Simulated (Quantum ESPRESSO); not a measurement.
# ZnSe (Stilleite): band edges against volume, part 2 of 3

How do the gap and the masses of ZnSe (Stilleite) follow its volume? The cell was relaxed beforehand at this level; its volume lies 3.3 % over that of the starting entry.

Quantum ESPRESSO 7.5; DFT PBE, scalar-relativistic, plane waves, PseudoDojo norm-conserving pseudopotentials, table sr-pbe-0.4.1-standard.

So far, gap (eV): step 4 (band edges, V/V0 = 1) 1.16; step 6 (cell volume -2.0 %) 1.24; step 8 (cell volume +2.0 %) 1.08.

## (10) Band edges, V/V0 = 0.96

The input, bands.in:

```
&control
  verbosity = 'high'
   calculation = 'bands'
   prefix = 'x'
   outdir = './tmp'
   pseudo_dir = './pseudo'
/
&system
  nbnd = 26
   ibrav = 0
   nat = 2
   ntyp = 2
   ecutwfc = 86.0
   occupations = 'smearing'
   smearing = 'gaussian'
   degauss = 0.001
/
&electrons
  diago_full_acc = .true.
  diago_thr_init = 1.0d-9
   conv_thr = 1.0d-10
   mixing_beta = 0.7
   electron_maxstep = 100
/
ATOMIC_SPECIES
 Zn     65.3800  Zn.upf
 Se     78.9710  Se.upf
CELL_PARAMETERS angstrom
     0.000000000    2.825965825    2.825965825
     2.825965825    0.000000000    2.825965825
     2.825965825    2.825965825    0.000000000
ATOMIC_POSITIONS crystal
 Zn     0.000000000   0.000000000   0.000000000
 Se     0.750000000   0.750000000   0.750000000
K_POINTS crystal
 106
   0.000000000  0.000000000  0.000000000 1
   0.000000000  0.003598131  0.003598131 1
   0.003598131  0.000000000  0.003598131 1
   0.003598131  0.003598131  0.000000000 1
   0.002544263  0.002544263  0.005088526 1
  -0.002544263  0.002544263  0.000000000 1
   0.002544263  0.005088526  0.002544263 1
  -0.002544263  0.000000000  0.002544263 1
      [... 98 more points cut here ...]
```

Started as:

```sh
> OMP_NUM_THREADS=1 mpirun -n 4 pw.x -nk 4 -in bands.in > bands.out
```

Log:

```text
[banner, memory and clock lines left out]
Program PWSCF v.7.5

     Atomic positions and unit cell read from directory:
     ./tmp/x.save/

     Message from routine setup:
     using ibrav=0 with symmetry is DISCOURAGED, use correct ibrav instead

     G-vector sticks info

     bravais-lattice index     =            0
     lattice parameter (alat)  =       7.5523  a.u.
     unit-cell volume          =     304.5982 (a.u.)^3
     number of atoms/cell      =            2
     number of atomic types    =            2
     number of electrons       =        36.00
[...]
k = 0.0051 0.0000-0.0000 (  4111 PWs)   bands (ev):

[...]
20.0221  21.6076

          k = 0.0000 0.0051-0.0000 (  4111 PWs)   bands (ev):

[...]
20.0221  21.6076

          k =-0.0000 0.0000 0.0051 (  4111 PWs)   bands (ev):

[...]
20.0221  21.6076

     [... levels at further points cut ...]
          k = 0.0110-0.0110-0.0110 (  4093 PWs)   bands (ev):

[...]
-38.4135  -4.7970   1.9440   1.9442   1.9442   2.3200   2.3200   8.4754
     8.5114   8.5114   9.8697  14.3220  14.3302  14.3302  18.5081  19.9957
    19.9957  21.5885

     XML data file, pseudopotentials, collected wavefunctions
```

Elapsed: 26 s, on 4 MPI ranks of Arm Neoverse V1, shared host; peak memory 0.17 GiB; 1.7 min of CPU time.

Principal masses from central differences at 0.008 and 0.03 1/Å; none where several bands meet, where no mass tensor could be fitted or where the gap at the point is too small for a parabola; 0.04 and 0.08 1/Å away from Γ, extrapolated to zero step, since the plane-wave count jumps with k. Band extrema:

```
      band  point  k1  k2  k3  valleys in the zone  degeneracy  E - E_VBM (eV)  direct gap there (eV)  m1 (m_e)  m2 (m_e)  m3 (m_e)  DOS mass of one valley (m_e)  conductivity mass (m_e)  non-parabolicity (1/eV)
conduction      Γ   0   0   0                    1           1           1.321                  1.321    0.0976    0.0976    0.0976                        0.0976                   0.0976                     0.79
   valence      Γ   0   0   0                    1           3               0                  1.321         -         -         -                             -                        -                        -
```

The gap is 1.321 eV, +162 meV against the first member of the series.

## (11) Cell, V/V0 = 1.04

The cell differs from the one that the last finished run ended in (a 3.997 → 4.105 Å, b 3.997 → 4.105 Å, c 3.997 → 4.105 Å).

The input, scf.in:

```
&control
   calculation = 'scf'
   prefix = 'x'
   outdir = './tmp'
   pseudo_dir = './pseudo'
   tprnfor = .true.
   tstress = .true.
/
&system
   ibrav = 0
   nat = 2
   ntyp = 2
   ecutwfc = 86.0
   occupations = 'smearing'
   smearing = 'gaussian'
   degauss = 0.001
/
&electrons
   conv_thr = 1.0d-10
   mixing_beta = 0.7
   electron_maxstep = 100
/
ATOMIC_SPECIES
 Zn     65.3800  Zn.upf
 Se     78.9710  Se.upf
CELL_PARAMETERS angstrom
     0.000000000    2.902380011    2.902380011
     2.902380011    0.000000000    2.902380011
     2.902380011    2.902380011    0.000000000
ATOMIC_POSITIONS crystal
 Zn     0.000000000   0.000000000   0.000000000
 Se     0.750000000   0.750000000   0.750000000
K_POINTS automatic
 6 6 6 0 0 0
```

Started as:

```sh
> OMP_NUM_THREADS=1 mpirun -n 4 pw.x -nk 4 -in scf.in > scf.out
```

Log:

```text
[banner, memory and clock lines left out]
Program PWSCF v.7.5

     Message from routine setup:
     using ibrav=0 with symmetry is DISCOURAGED, use correct ibrav instead

     G-vector sticks info

     bravais-lattice index     =            0
     lattice parameter (alat)  =       7.7565  a.u.
     unit-cell volume          =     329.9814 (a.u.)^3
     number of atoms/cell      =            2
     number of atomic types    =            2
[...]
atom    2 type  2   force =     0.00000000    0.00000000   -0.00000000

     Total force =     0.000000     Total SCF correction =     0.000000

     Computing stress (Cartesian axis) and pressure

          total   stress  (Ry/bohr**3)                   (kbar)     P=      -20.47
[...]
-0.00000000  -0.00013917  -0.00000000           -0.00      -20.47       -0.00
  -0.00000000  -0.00000000  -0.00013917           -0.00       -0.00      -20.47

     XML data file, charge density, pseudopotentials, collected wavefunctions
[key lines of the parts left out:]
!    total energy              =    -660.65942149 Ry
the Fermi energy is     7.5976 ev
convergence has been achieved in   9 iterations
```

Elapsed: 7.8 s, on 4 MPI ranks; peak memory 0.17 GiB; 31 s of CPU time.

The pressure is -2.05 GPa.

The run ends at a pressure of -2.05 GPa.

## (12) Band edges, V/V0 = 1.04

The input, bands.in:

```
&control
  verbosity = 'high'
   calculation = 'bands'
   prefix = 'x'
   outdir = './tmp'
   pseudo_dir = './pseudo'
/
&system
  nbnd = 26
   ibrav = 0
   nat = 2
   ntyp = 2
   ecutwfc = 86.0
   occupations = 'smearing'
   smearing = 'gaussian'
   degauss = 0.001
/
&electrons
  diago_full_acc = .true.
  diago_thr_init = 1.0d-9
   conv_thr = 1.0d-10
   mixing_beta = 0.7
   electron_maxstep = 100
/
ATOMIC_SPECIES
 Zn     65.3800  Zn.upf
 Se     78.9710  Se.upf
CELL_PARAMETERS angstrom
     0.000000000    2.902380011    2.902380011
     2.902380011    0.000000000    2.902380011
     2.902380011    2.902380011    0.000000000
ATOMIC_POSITIONS crystal
 Zn     0.000000000   0.000000000   0.000000000
 Se     0.750000000   0.750000000   0.750000000
K_POINTS crystal
 106
   0.000000000  0.000000000  0.000000000 1
   0.000000000  0.003695425  0.003695425 1
   0.003695425  0.000000000  0.003695425 1
   0.003695425  0.003695425  0.000000000 1
   0.002613060  0.002613060  0.005226120 1
  -0.002613060  0.002613060  0.000000000 1
   0.002613060  0.005226120  0.002613060 1
  -0.002613060  0.000000000  0.002613060 1
      [... 98 more points cut here ...]
```

Started as:

```sh
> OMP_NUM_THREADS=1 mpirun -n 4 pw.x -nk 4 -in bands.in > bands.out
```

Log:

```text
[banner, memory and clock lines left out]
Program PWSCF v.7.5

     Atomic positions and unit cell read from directory:
     ./tmp/x.save/

     Message from routine setup:
     using ibrav=0 with symmetry is DISCOURAGED, use correct ibrav instead

     G-vector sticks info

     bravais-lattice index     =            0
     lattice parameter (alat)  =       7.7565  a.u.
     unit-cell volume          =     329.9814 (a.u.)^3
     number of atoms/cell      =            2
     number of atomic types    =            2
     number of electrons       =        36.00
[...]
k = 0.0052 0.0000-0.0000 (  4477 PWs)   bands (ev):

[...]
18.6658  20.2337

          k = 0.0000 0.0052-0.0000 (  4477 PWs)   bands (ev):

[...]
18.6658  20.2337

          k =-0.0000 0.0000 0.0052 (  4477 PWs)   bands (ev):

[...]
18.6658  20.2337

     [... levels at further points cut ...]
          k = 0.0113-0.0113-0.0113 (  4477 PWs)   bands (ev):

[...]
-39.4309  -5.4928   1.0142   1.0143   1.0143   1.3191   1.3191   7.2861
     7.3278   7.3278   8.3792  13.1529  13.1617  13.1617  17.0132  18.6409
    18.6409  20.2144

     XML data file, pseudopotentials, collected wavefunctions
```

The job ended after 27 s (4 MPI ranks; peak memory 0.17 GiB).

Principal masses from central differences at 0.008 and 0.03 1/Å; none where several bands meet, where no mass tensor could be fitted or where the gap at the point is too small for a parabola; 0.04 and 0.08 1/Å away from Γ, extrapolated to zero step, since the plane-wave count jumps with k. Band extrema:

```
      band  point  k1  k2  k3  valleys in the zone  degeneracy  E - E_VBM (eV)  direct gap there (eV)  m1 (m_e)  m2 (m_e)  m3 (m_e)  DOS mass of one valley (m_e)  conductivity mass (m_e)  non-parabolicity (1/eV)
conduction      Γ   0   0   0                    1           1           1.009                  1.009    0.0818    0.0818    0.0818                        0.0818                   0.0818                     0.99
   valence      Γ   0   0   0                    1           3               0                  1.009         -         -         -                             -                        -                        -
```

The gap is 1.009 eV, -151 meV against the first member of the series.

## (13) Cell, V/V0 = 0.94

The cell differs from the one that the last finished run ended in (a 4.105 → 3.969 Å, b 4.105 → 3.969 Å, c 4.105 → 3.969 Å).

scf.in, as its differences from that of step 11:

```diff
@@ -26,5 +26,5 @@
 CELL_PARAMETERS angstrom
-     0.000000000    2.902380011    2.902380011
-     2.902380011    0.000000000    2.902380011
-     2.902380011    2.902380011    0.000000000
+     0.000000000    2.806203180    2.806203180
+     2.806203180    0.000000000    2.806203180
+     2.806203180    2.806203180    0.000000000
 ATOMIC_POSITIONS crystal
```

Started as:

```sh
> OMP_NUM_THREADS=1 mpirun -n 4 pw.x -nk 4 -in scf.in > scf.out
```

Log:

```text
[banner, memory and clock lines left out]
Program PWSCF v.7.5

     Message from routine setup:
     using ibrav=0 with symmetry is DISCOURAGED, use correct ibrav instead

     G-vector sticks info

     bravais-lattice index     =            0
     lattice parameter (alat)  =       7.4995  a.u.
     unit-cell volume          =     298.2524 (a.u.)^3
     number of atoms/cell      =            2
     number of atomic types    =            2
[...]
atom    2 type  2   force =     0.00000000    0.00000000    0.00000000

     Total force =     0.000000     Total SCF correction =     0.000000

     Computing stress (Cartesian axis) and pressure

          total   stress  (Ry/bohr**3)                   (kbar)     P=       41.62
[...]
-0.00000000   0.00028290  -0.00000000           -0.00       41.62       -0.00
  -0.00000000  -0.00000000   0.00028290           -0.00       -0.00       41.62

     XML data file, charge density, pseudopotentials, collected wavefunctions
[key lines of the parts left out:]
!    total energy              =    -660.65777842 Ry
the Fermi energy is     9.7325 ev
convergence has been achieved in  10 iterations
```

The job ended after 8.2 s (4 MPI ranks; peak memory 0.18 GiB).

The pressure is 4.16 GPa.

The run ends at a pressure of 4.16 GPa.

## (14) Band edges, V/V0 = 0.94

The input, bands.in:

```
&control
  verbosity = 'high'
   calculation = 'bands'
   prefix = 'x'
   outdir = './tmp'
   pseudo_dir = './pseudo'
/
&system
  nbnd = 26
   ibrav = 0
   nat = 2
   ntyp = 2
   ecutwfc = 86.0
   occupations = 'smearing'
   smearing = 'gaussian'
   degauss = 0.001
/
&electrons
  diago_full_acc = .true.
  diago_thr_init = 1.0d-9
   conv_thr = 1.0d-10
   mixing_beta = 0.7
   electron_maxstep = 100
/
ATOMIC_SPECIES
 Zn     65.3800  Zn.upf
 Se     78.9710  Se.upf
CELL_PARAMETERS angstrom
     0.000000000    2.806203180    2.806203180
     2.806203180    0.000000000    2.806203180
     2.806203180    2.806203180    0.000000000
ATOMIC_POSITIONS crystal
 Zn     0.000000000   0.000000000   0.000000000
 Se     0.750000000   0.750000000   0.750000000
K_POINTS crystal
 106
   0.000000000  0.000000000  0.000000000 1
   0.000000000  0.003572969  0.003572969 1
   0.003572969  0.000000000  0.003572969 1
   0.003572969  0.003572969  0.000000000 1
   0.002526471  0.002526471  0.005052941 1
  -0.002526471  0.002526471  0.000000000 1
   0.002526471  0.005052941  0.002526471 1
  -0.002526471  0.000000000  0.002526471 1
      [... 98 more points cut here ...]
```

Started as:

```sh
> OMP_NUM_THREADS=1 mpirun -n 4 pw.x -nk 4 -in bands.in > bands.out
```

Log:

```text
[banner, memory and clock lines left out]
Program PWSCF v.7.5

     Atomic positions and unit cell read from directory:
     ./tmp/x.save/

     Message from routine setup:
     using ibrav=0 with symmetry is DISCOURAGED, use correct ibrav instead

     G-vector sticks info

     bravais-lattice index     =            0
     lattice parameter (alat)  =       7.4995  a.u.
     unit-cell volume          =     298.2524 (a.u.)^3
     number of atoms/cell      =            2
     number of atomic types    =            2
     number of electrons       =        36.00
[...]
k = 0.0051 0.0000-0.0000 (  4015 PWs)   bands (ev):

[...]
20.3961  21.9842

          k = 0.0000 0.0051-0.0000 (  4015 PWs)   bands (ev):

[...]
20.3961  21.9842

          k =-0.0000 0.0000 0.0051 (  4015 PWs)   bands (ev):

[...]
20.3961  21.9842

     [... levels at further points cut ...]
          k = 0.0109-0.0109-0.0109 (  4015 PWs)   bands (ev):

[...]
-38.1330  -4.6072   2.1956   2.1959   2.1959   2.5919   2.5919   8.8061
     8.8410   8.8410  10.2837  14.6439  14.6519  14.6519  18.9197  20.3692
    20.3692  21.9653

     XML data file, pseudopotentials, collected wavefunctions
```

It took 26 s on 4 MPI ranks; peak memory 0.18 GiB; 1.8 min of CPU time.

Principal masses from central differences at 0.008 and 0.03 1/Å; none where several bands meet, where no mass tensor could be fitted or where the gap at the point is too small for a parabola; 0.04 and 0.08 1/Å away from Γ, extrapolated to zero step, since the plane-wave count jumps with k. Band extrema:

```
      band  point  k1  k2  k3  valleys in the zone  degeneracy  E - E_VBM (eV)  direct gap there (eV)  m1 (m_e)  m2 (m_e)  m3 (m_e)  DOS mass of one valley (m_e)  conductivity mass (m_e)  non-parabolicity (1/eV)
conduction      Γ   0   0   0                    1           1           1.407                  1.407     0.102     0.102     0.102                         0.102                    0.102                     0.75
   valence      Γ   0   0   0                    1           3               0                  1.407         -         -         -                             -                        -                        -
```

The gap is 1.407 eV, +248 meV against the first member of the series.

## (15) Cell, V/V0 = 1.06

The cell differs from the one that the last finished run ended in (a 3.969 → 4.131 Å, b 3.969 → 4.131 Å, c 3.969 → 4.131 Å).

scf.in, as its differences from that of step 13:

```diff
@@ -26,5 +26,5 @@
 CELL_PARAMETERS angstrom
-     0.000000000    2.806203180    2.806203180
-     2.806203180    0.000000000    2.806203180
-     2.806203180    2.806203180    0.000000000
+     0.000000000    2.920867006    2.920867006
+     2.920867006    0.000000000    2.920867006
+     2.920867006    2.920867006    0.000000000
 ATOMIC_POSITIONS crystal
```

Started as:

```sh
> OMP_NUM_THREADS=1 mpirun -n 4 pw.x -nk 4 -in scf.in > scf.out
```

Log:

```text
[banner, memory and clock lines left out]
Program PWSCF v.7.5

     Message from routine setup:
     using ibrav=0 with symmetry is DISCOURAGED, use correct ibrav instead

     G-vector sticks info

     bravais-lattice index     =            0
     lattice parameter (alat)  =       7.8059  a.u.
     unit-cell volume          =     336.3272 (a.u.)^3
     number of atoms/cell      =            2
     number of atomic types    =            2
[...]
atom    2 type  2   force =     0.00000000   -0.00000000   -0.00000000

     Total force =     0.000000     Total SCF correction =     0.000000

     Computing stress (Cartesian axis) and pressure

          total   stress  (Ry/bohr**3)                   (kbar)     P=      -29.08
[...]
-0.00000000  -0.00019765  -0.00000000           -0.00      -29.08       -0.00
  -0.00000000  -0.00000000  -0.00019765           -0.00       -0.00      -29.08

     XML data file, charge density, pseudopotentials, collected wavefunctions
[key lines of the parts left out:]
!    total energy              =    -660.65835058 Ry
the Fermi energy is     7.2164 ev
convergence has been achieved in   9 iterations
```

The job ended after 8.3 s (4 MPI ranks; peak memory 0.18 GiB).

The pressure is -2.91 GPa.

The run ends at a pressure of -2.91 GPa.

## (16) Band edges, V/V0 = 1.06

The input, bands.in:

```
&control
  verbosity = 'high'
   calculation = 'bands'
   prefix = 'x'
   outdir = './tmp'
   pseudo_dir = './pseudo'
/
&system
  nbnd = 26
   ibrav = 0
   nat = 2
   ntyp = 2
   ecutwfc = 86.0
   occupations = 'smearing'
   smearing = 'gaussian'
   degauss = 0.001
/
&electrons
  diago_full_acc = .true.
  diago_thr_init = 1.0d-9
   conv_thr = 1.0d-10
   mixing_beta = 0.7
   electron_maxstep = 100
/
ATOMIC_SPECIES
 Zn     65.3800  Zn.upf
 Se     78.9710  Se.upf
CELL_PARAMETERS angstrom
     0.000000000    2.920867006    2.920867006
     2.920867006    0.000000000    2.920867006
     2.920867006    2.920867006    0.000000000
ATOMIC_POSITIONS crystal
 Zn     0.000000000   0.000000000   0.000000000
 Se     0.750000000   0.750000000   0.750000000
K_POINTS crystal
 106
   0.000000000  0.000000000  0.000000000 1
   0.000000000  0.003718963  0.003718963 1
   0.003718963  0.000000000  0.003718963 1
   0.003718963  0.003718963  0.000000000 1
   0.002629704  0.002629704  0.005259408 1
  -0.002629704  0.002629704  0.000000000 1
   0.002629704  0.005259408  0.002629704 1
  -0.002629704  0.000000000  0.002629704 1
      [... 98 more points cut here ...]
```

Started as:

```sh
> OMP_NUM_THREADS=1 mpirun -n 4 pw.x -nk 4 -in bands.in > bands.out
```

Log:

```text
[banner, memory and clock lines left out]
Program PWSCF v.7.5

     Atomic positions and unit cell read from directory:
     ./tmp/x.save/

     Message from routine setup:
     using ibrav=0 with symmetry is DISCOURAGED, use correct ibrav instead

     G-vector sticks info

     bravais-lattice index     =            0
     lattice parameter (alat)  =       7.8059  a.u.
     unit-cell volume          =     336.3272 (a.u.)^3
     number of atoms/cell      =            2
     number of atomic types    =            2
     number of electrons       =        36.00
[...]
k = 0.0053 0.0000-0.0000 (  4573 PWs)   bands (ev):

[...]
18.3577  19.9199

          k = 0.0000 0.0053-0.0000 (  4573 PWs)   bands (ev):

[...]
18.3577  19.9199

          k =-0.0000 0.0000 0.0053 (  4573 PWs)   bands (ev):

[...]
18.3577  19.9199

     [... levels at further points cut ...]
          k = 0.0114-0.0114-0.0114 (  4573 PWs)   bands (ev):

[...]
-39.6620  -5.6526   0.7990   0.7990   0.7990   1.0884   1.0884   7.0183
     7.0617   7.0617   8.0435  12.8869  12.8959  12.8959  16.6733  18.3332
    18.3332  19.9005

     XML data file, pseudopotentials, collected wavefunctions
```

Wall time 28 s (4 MPI ranks); peak memory 0.18 GiB; 1.9 min of CPU time.

Principal masses from central differences at 0.008 and 0.03 1/Å; none where several bands meet, where no mass tensor could be fitted or where the gap at the point is too small for a parabola; 0.04 and 0.08 1/Å away from Γ, extrapolated to zero step, since the plane-wave count jumps with k. Band extrema:

```csv
band,point,k1,k2,k3,valleys in the zone,degeneracy,E - E_VBM (eV),direct gap there (eV),m1 (m_e),m2 (m_e),m3 (m_e),DOS mass of one valley (m_e),conductivity mass (m_e),non-parabolicity (1/eV)
conduction,Γ,0,0,0,1,1,0.9374,0.9374,0.0778,0.0778,0.0778,0.0778,0.0778,1.1
valence,Γ,0,0,0,1,3,0,0.9374,-,-,-,-,-,-
```

The gap is 0.937 eV, -222 meV against the first member of the series.

(Continued in part 3 of 3.)

[Launcher and loader lines and one remark on files are left out of these logs.]

[Logs are printed without paths, hosts, clocks, repeated set-up lines and the standing remarks that a program may print on its own settings, such as how far it seeks lower states.]

[Hosts, paths, dates, database ids (printed as entryN), source tags and the programs' standing remarks are cut or masked in the printed files.]
